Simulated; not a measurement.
# Sensitivity of the G0W0 gap of CaH2O2 (Portlandite)

A base run on CaH2O2 (Portlandite), then changed inputs.

Calculated with an electronic-structure code; G0W0 on PBEsol, plane waves, PAW.

Most raw output is cut from this account.

## (1) Set-up

Symmetry: P-3m1, No. 164, trigonal system. Conventional cell: a = 3.589 Å, b = 3.589 Å, c = 4.911 Å, α = 90.00°, β = 90.00°, γ = 120.00°. Nearest to Ca lie 6 O at 2.36 Å. H has 1 O at 0.97 Å nearest. Nearest to O lie 1 H at 0.97 Å and 3 Ca at 2.36 Å. Farther neighbours and most contacts between anions are not listed.

Geometry: measured cell, ions relaxed with PBEsol. The runs that relaxed it are not among those shown. The default PAW set here is soft_2. Its files were made with PBE.

## (2) The base run: 6×6×2 mesh, 163 empty bands, screening to 120 eV

Now the one-shot GW correction: screening in the RPA, then the self-energy of the levels asked for.

File input.yaml:

```yaml
crystal:
  lattice:
    - [3.589, 0.0, 0.0]
    - [-1.7945, 3.1081651742, 0.0]
    - [0.0, 0.0, 4.911]
  atoms:
    - { symbol: Ca, position: [0.0, 0.0, 0.0] }
    - { symbol: H, position: [0.3333333333, 0.6666666667, 0.5697504016] }
    - { symbol: H, position: [0.6666666667, 0.3333333333, 0.4302495984] }
    - { symbol: O, position: [0.3333333333, 0.6666666667, 0.7682643583] }
    - { symbol: O, position: [0.6666666667, 0.3333333333, 0.2317356417] }
kpoints:
  mp_grid: { grid: [6, 6, 2] }
hamiltonian:
  xc: pbesol
scf:
  occupations: { method: fixed }
gw:
  n_empty_bands: 163
  ecut_chi: 120
  qp_bands: [v2, c2]
  qp_kpoints: band_edges
  screening: { model: contour_deformation }
```

The run is started by

```bash
$ dft run input.yaml --threads 3 --pin off --max-ram 92160MiB --backend cuda --events-out ev --progress --plain --runs-dir out --devices 1 --max-vram 13GiB
```

Elapsed: 16 s, on 1 × NVIDIA H100 80GB HBM3 (shared by 6 runs) with 3 threads of AMD EPYC 7R13 (Zen 3), shared host; peak memory 1.1 GiB; 25 s of CPU time.

This step gave:

| Property | Result |
| --- | --- |
| bands summed | 175 |
| RPA ε∞ on this mesh (eigenvalues) | 2.457, 2.673, 2.673 |
| plane waves in the screening matrix | 183 |
| q-points in the mesh | 72 |
| G0W0 gap on the mesh | 6.513 eV |
| k of the valence top | 0, 0, 0 |
| k of the conduction bottom | 0, 0, 0 |
| starting gap on the mesh | 4.028 eV |
| Z at the valence top | 0.7709 |
| Z at the conduction bottom | 0.8508 |
| least direct G0W0 gap on the computed points | 6.513 eV |

The gap on the mesh goes from 4.03 eV to 6.51 eV, a correction of +2.49 eV. Between the two edge states, bare exchange in place of the xc potential would open the gap by 10.28 eV, and correlation takes back 7.80 eV.

## (3) Variant: other PAW set

Edit input.yaml of step 2 so:

```diff
@@ -15,2 +15,3 @@
   xc: pbesol
+  pseudopotentials: { kind: paw, source: dft }
 scf:
@@ -18,4 +19,4 @@
 gw:
-  n_empty_bands: 163
-  ecut_chi: 120
+  n_empty_bands: 124
+  ecut_chi: 100
   qp_bands: [v2, c2]
```

Elapsed: 17 s, on 1 × NVIDIA H100 80GB HBM3 (shared by 6 runs) with 3 threads; peak memory 1.2 GiB; 26 s of CPU time.

The G0W0 gap on the mesh is 6.442 eV.

Against the base:

| setting | base | variant |
| --- | --- | --- |
| files | default PAW | hard PAW |
| empty bands | 163 | 124 |
| screening cutoff (eV) | 120 | 100 |

| quantity | variant | base |
| --- | --- | --- |
| starting gap on the mesh | 4.030 | 4.028 |
| G0W0 gap on the mesh | 6.442 | 6.513 |
| least direct G0W0 gap on the computed points | 6.442 | 6.513 |
| Z at the valence top | 0.773 | 0.771 |
| Z at the conduction bottom | 0.851 | 0.851 |

## (4) Variant: starting point

This step: G0W0 on LDA, plane waves, PAW.

Edit input.yaml of step 3 so:

```diff
@@ -14,4 +14,3 @@
 hamiltonian:
-  xc: pbesol
-  pseudopotentials: { kind: paw, source: dft }
+  xc: lda
 scf:
```

Run time: 14 s. Hardware: 1 × NVIDIA H100 80GB HBM3 (shared by 6 runs) with 3 threads; peak memory 1.1 GiB; 19 s of CPU time.

The G0W0 gap on the mesh is 6.363 eV.

Against the base:

| setting | base | variant |
| --- | --- | --- |
| start | PBEsol | LDA |
| empty bands | 163 | 124 |
| screening cutoff (eV) | 120 | 100 |

| quantity | variant | base |
| --- | --- | --- |
| starting gap on the mesh | 3.890 | 4.028 |
| G0W0 gap on the mesh | 6.363 | 6.513 |
| least direct G0W0 gap on the computed points | 6.363 | 6.513 |
| Z at the valence top | 0.770 | 0.771 |
| Z at the conduction bottom | 0.849 | 0.851 |

## (5) What came out

| Item | Value |
| --- | --- |
| base | 6.51 eV, 16 s |
| other PAW set | 6.44 eV, 17 s |
| starting point | 6.36 eV, 14 s |

Other PAW set: the gap moves by −0.07 eV (the plane-wave cutoff goes from 420 to 930 eV). The variant differs from the base in files, empty bands and screening cutoff together, so the change can't be laid to one of them. Starting point: the gap moves by −0.15 eV. The variant differs from the base in start, empty bands and screening cutoff together, so the change can't be laid to one of them. All runs here use a coarse mesh and modest cutoffs; they test settings and are not final values. The 6×6×2 mesh is coarse for this cell (its supercell is 10 Å along the shortest edge). The RPA ε∞ on it, from the PBEsol start, is 2.46 and 2.67; such meshes misread the long-range screening, most where the gap is narrow.

[Paths, hosts, dates, memory and timing lines, banners, echoed tables and standing remarks are left out of the program output.]

[Logs are printed without paths, hosts, clocks, repeated set-up lines and the standing remarks that a program may print on its own settings, such as how far it seeks lower states.]

[Runs of the session that timed out or met a known fault of the program may be left out.]

[Cells called generated may have been cut or substituted from an entry of the Crystallography Open Database or the Materials Project.]

[Hosts, paths, dates, database ids (printed as entryN), source tags and the programs' standing remarks are cut or masked in the printed files.]
